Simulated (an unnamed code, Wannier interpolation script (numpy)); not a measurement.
# Strain and the Hall conductivities of InSb, part 2 of 2

How sensitive is the Hall response of InSb to the lattice?

unnamed code; PBE, plane waves, spinors with spin–orbit coupling; Wannier interpolation.

So far. Step 5 (SCF on spinors, the unnamed code): The run, held to time reversal, converged; its Fermi energy lies at 9.18 eV on this program's zero. Step 6 (Overlaps and projections): The run wrote the overlaps, projections and energies for the next step.

### Step 8. SCF on spinors, the unnamed code

Level of this step: PBE plane-wave DFT on spinors with spin-orbit coupling, PAW potentials (unnamed code).

The cell is changed (volume strain +0.060, counted from the unstrained cell), and the chain is run anew.

The cell differs from the one that the last finished run ended in (a 4.578 → 4.622 Å, b 4.578 → 4.622 Å, c 4.578 → 4.622 Å).

Contents of input.yaml:

```yaml
crystal:
  lattice:
    - [-2.98393669, 3.13983243, 1.61139203]
    - [2.98393669, -3.13983243, 1.61139203]
    - [2.98393669, 3.13983243, -1.61139203]
  atoms:
    - { symbol: In, position: [0.597661, 0.097661, 0.5] }
    - { symbol: Sb, position: [0.151513, 0.151513, 0.0] }
kpoints:
  mp_grid: { grid: [7, 7, 7] }
  band_path:
    path:
      - [0.0, 0.0, 0.0]
      - [0.5, -0.5, 0.5]
      - [0.4757908176, -0.4757908176, 0.5242091824]
      - [-0.4757908176, 0.4757908176, 0.4757908176]
      - [0.0, 0.0, 0.0]
      - [0.3158460139, 0.3158460139, -0.3158460139]
    npoints: 15
scf:
  occupations: { method: fermi_dirac, width: 0.05 }
  n_extra_bands: 10
  max_iter: 120
hamiltonian:
  xc: pbe
magnetization:
  noncollinear: true
  spin_orbit: true
output:
  write_bands: true
  eigenvalues: true
checkpoint:
  write: ck
```

Started as:

```sh
> dft run input.yaml --threads 2 --pin off --max-ram 5120MiB --backend cpu --events-out ev --progress --plain --runs-dir out
```

Numbers of over 12 decimals in the logs are rounded to 6 here.

What it wrote:

```text
[...]
Crystal: 2 atoms, lattice volume = 60.389 Å³
Basis set: ecut = 420 eV, 1187 PW (Γ)
Bands: 38, of which v1, the nominal top of the filled ones, is band 28 counted from 1 (27 counted from 0)
Symmetry: 4 space group operations + 4 with time reversal
[...]
k-points: 64 of 343 (time reversal used)
Projection manifold: j_resolved (fully-relativistic pseudo-atomic orbitals)
[...]
k-point 0: bands = [... 24 lower, 6.7497, 6.7497, 7.2156, 7.2156, 12.2339, 12.2339, 13.4759, 13.4759, ... 6 higher]
  k-point 1: bands = [... 24 lower, 7.1113, 7.1135, 7.7793, 7.7802, 12.6952, 12.7072, 13.2311, 13.3223, ... 6 higher]
  k-point 2: bands = [... 24 lower, 7.6251, 7.6287, 8.7586, 8.7593, 11.6981, 11.7219, 12.5112, 12.5526, ... 6 higher]
  k-point 63: bands = [... 24 lower, 4.7367, 4.7373, 5.5142, 5.5180, 12.5112, 12.5201, 16.0558, 16.1469, ... 6 higher]
[key lines of the parts left out:]
SCF converged after 8 iterations
Magnetization: |M| = 0.0000 μB,  M = (+0.0000, +0.0000, +0.0000) μB
Free energy (F): -12086.669214 eV
Fermi energy:    8.779050 eV
```

Run time: 22 s. Hardware: 2 threads of Arm Neoverse V2, shared host; peak memory 0.64 GiB.

Numbers from this step:

```yaml
fermi_energy: 8.779 eV
```

The run, held to time reversal, converged; its Fermi energy lies at 8.78 eV on this program's zero.

### Step 9. Wannier functions

The Wannier step is made anew for this run.

Trial orbitals: In 5s, In 5p, Sb 5s and Sb 5p (16 spinor functions). The windows are counted from the Fermi energy of the run before: outer to 13.2 eV above it, frozen to 3.0 eV.

input.yaml, the sections that differ from step 8:

```yaml
kpoints:
  mp_grid: { grid: [7, 7, 7] }
checkpoint:
  read: ck
output:
  wannier:
    kmesh: [5, 5, 5]
    projections:
      - { species: In, l: s, shell: 5 }
      - { species: In, l: p, shell: 5 }
      - { species: Sb, l: s, shell: 5 }
      - { species: Sb, l: p, shell: 5 }
    seedname: w
    disentanglement: { window: [-2.07, 22.02], frozen_window: [-2.07, 11.78] }
# crystal, scf, hamiltonian, magnetization: as in step 8
```

What it wrote:

```text
[...]
Crystal: 2 atoms, lattice volume = 60.389 Å³
Basis set: ecut = 420 eV, 1187 PW (Γ)
Bands: 38, of which v1, the nominal top of the filled ones, is band 28 counted from 1 (27 counted from 0)
Symmetry: 4 space group operations + 4 with time reversal
[...]
k-points: 64 of 343 (time reversal used)
Projection manifold: j_resolved (fully-relativistic pseudo-atomic orbitals)
[...]
k-point 0: bands = [... 24 lower, 6.7497, 6.7497, 7.2156, 7.2156, 12.2339, 12.2339, 13.4759, 13.4759, ... 6 higher]
  k-point 1: bands = [... 24 lower, 7.1113, 7.1135, 7.7793, 7.7802, 12.6952, 12.7072, 13.2311, 13.3223, ... 6 higher]
  k-point 2: bands = [... 24 lower, 7.6251, 7.6287, 8.7586, 8.7593, 11.6981, 11.7219, 12.5112, 12.5526, ... 6 higher]
  k-point 63: bands = [... 24 lower, 4.7367, 4.7373, 5.5142, 5.5180, 12.5112, 12.5201, 16.0558, 16.1469, ... 6 higher]
[key lines of the parts left out:]
SCF converged after 3 iterations
Magnetization: |M| = 0.0000 μB,  M = (+0.0000, +0.0000, +0.0000) μB
Free energy (F): -12086.669214 eV
Fermi energy:    8.779064 eV
```

Wall time 46 s (2 threads); peak memory 0.86 GiB; 89 s of CPU time.

The run warns that some states missed the solver's threshold; the test on the path below shows whether that reached the model.

The run wrote the overlaps, projections and energies for the next step.

### Step 10. Berry-phase sums

The script again builds its own model from the overlaps and sums it.

Contents of berry.in:

```
seed = w
model = projections
fermi_energy = 8.77905
temperature = 100
threads = 2
electrons = 8
meshes = 25 25 25  50 50 50  75 75 75
reduce_mesh = true
outer_window = -2.07 21.19
frozen_window = -2.07 11.78
subspace_iterations = 15
spread_steps = 150
start = atomic
broadening = 0.1
plane = -0.5 -0.0 -0.5  1 0 0  0 0 1
plane_points = 61
node_window = 0.2
node_mesh = 14
bands_file = bands.tsv
path = 0 0 0  0.5 -0.5 0.5  0.47579082 -0.47579082 0.52420918  -0.47579082 0.47579082 0.47579082  0 0 0  0.31584601 0.31584601 -0.31584601
check_window = 1.5
```

Started as:

```sh
> python berry.py berry.in
```

What it wrote:

```text
Wannier interpolation of Berry-phase quantities

 bands 52, functions 16, k-points 125 (5 5 5), neighbours 12
 states in the outer window: 22 to 30; frozen: 8 to 14
 subspace: Omega_I = 28.5475 A^2 after 15 iterations; least singular value of the projections 3.44e-01; spread descent 55 steps; share on the trial orbitals 0.9920
 total spread 37.8262 A^2
   n      centre (A)                     spread (A^2)
   1    0.0000    3.1398   -0.4576     2.0616
   2    0.0000    3.1398   -0.4576     2.0616
   3    0.0000    3.1398    1.0953     2.0283
   4    0.0000    3.1398    1.0953     2.0283
   5    0.0000    3.1398    0.3514     3.3216
   6    0.0000    3.1398    0.3514     3.3216
[...]
sums are averaged over 8 operations of the point group (4 with time reversal)
 Fermi level of the model for 8 electrons at 100 K: 8.8979 eV (+119 meV from the typed one)

 bands on the path within 1.5 eV of the Fermi level: miss against the run's own, r.m.s. 50.6 meV, largest 168 meV (242 levels)
 model ready after 7 s

 anomalous Hall conductivity at the Fermi level (S/cm)
   mesh            T = 0: yz          zx          xy    |  T: yz          zx          xy       seconds   points summed
   25   25   25          0.0         0.0         0.0  |         0.0         0.0         0.0       3.0     15625
   50   50   50          0.0         0.0         0.0  |         0.0         0.0         0.0       4.0     21375
   75   75   75          0.0         0.0         0.0  |         0.0         0.0         0.0      12.3     64000
 mesh 25 25 25: spin Hall z:xy x:yz y:zx     547.9     130.3     403.5; orbital   -1399.9    -260.3     854.6; Nernst   0.000   0.000   0.000
 mesh 50 50 50: spin Hall z:xy x:yz y:zx     560.0     202.2     349.3; orbital   -1279.7     -94.8     498.3; Nernst   0.000   0.000   0.000
 mesh 75 75 75: spin Hall z:xy x:yz y:zx     545.2     225.4     321.5; orbital   -1254.9     -87.5     654.3; Nernst   0.000   0.000   0.000
 largest part removed by the averaging on the shifted mesh 25 25 25 (noise of model and mesh): ahc 151, shc 46, ohc 269

 at the Fermi level, T = 100 K: states below 7.999, density of states 0.954 /eV a cell
[...]
plasma energies xx yy zz (eV):    7.215    7.656    8.197
[...]
spin Hall conductivity ((hbar/e) S/cm); rows current, columns field
   x         0.0        0.0        0.0
             0.0        0.0      225.4
             0.0     -443.9        0.0
   y         0.0        0.0     -162.7
             0.0        0.0        0.0
           321.5        0.0        0.0
   z         0.0      545.2        0.0
          -608.1        0.0        0.0
             0.0        0.0        0.0
 orbital (atom-centred) Hall conductivity ((hbar/e) S/cm); rows current, columns field
   x         0.0        0.0        0.0
             0.0        0.0      -87.5
             0.0      810.9        0.0
   y         0.0        0.0    -2301.8
             0.0        0.0        0.0
           654.3        0.0        0.0
   z         0.0    -1254.9        0.0
           854.3        0.0        0.0
             0.0        0.0        0.0
 Berry curvature dipole D_ab:   0.0000   0.0557   0.0000   0.0302   0.0000   0.0000   0.0000   0.0000   0.0000

[...]
curvature map on 61 x 61 points: largest |Omega| x y z (A^2)       56.6       31.6       21.2

 touching points of neighbouring bands within 0.2 eV: 5 found (1 s; the search isn't exhaustive)
    k (fractional)              lower band  E-EF (eV)  Chern number
   0.3513   0.0026  -0.3513        9       0.085 line or unresolved
   0.1028   0.2584  -0.2584        9      -0.061 line or unresolved
  -0.0001   0.3497   0.0001        9       0.147 line or unresolved
  -0.0375   0.2831  -0.2831        7      -0.154 line or unresolved
   0.1491   0.3040  -0.2928       10       0.084       -1

 done after 28 s
```

It took 28 s on 2 threads; peak memory 0.35 GiB; 51 s of CPU time.

The model misses the run's bands near the Fermi energy by more than 50 meV r.m.s. or 400 meV, so its sums are not taken as properties.

Read from the output:

| Quantity | Value |
| --- | --- |
| least singular value of the projections | 0.3441 |
| miss along the path near the Fermi energy, r.m.s. | 0.05063 eV |
| miss along the path near the Fermi energy, largest | 0.1685 eV |

### Step 11. What came out

```
comparison : none obtained
```

Fewer than two runs gave values that stand (unstrained: the model missed its limits, volume strain +0.030: the model missed its limits and volume strain +0.060: the model missed its limits), so the series gives no comparison.

[Logs and program files are shortened in this print: banners, set-up blocks, solver, clock and traceback lines can be left out without a mark of their own.]

[Logs are printed without paths, hosts, clocks, repeated set-up lines and the standing remarks that a program may print on its own settings, such as how far it seeks lower states.]

[Hosts, paths, dates, database ids (printed as entryN), source tags and the programs' standing remarks are cut or masked in the printed files.]

[Where a cell is said to come from a database of computed structures, the database is the Materials Project.]

[Lattice constants of own cells that a recipe calls measured were typed without a cited source.]
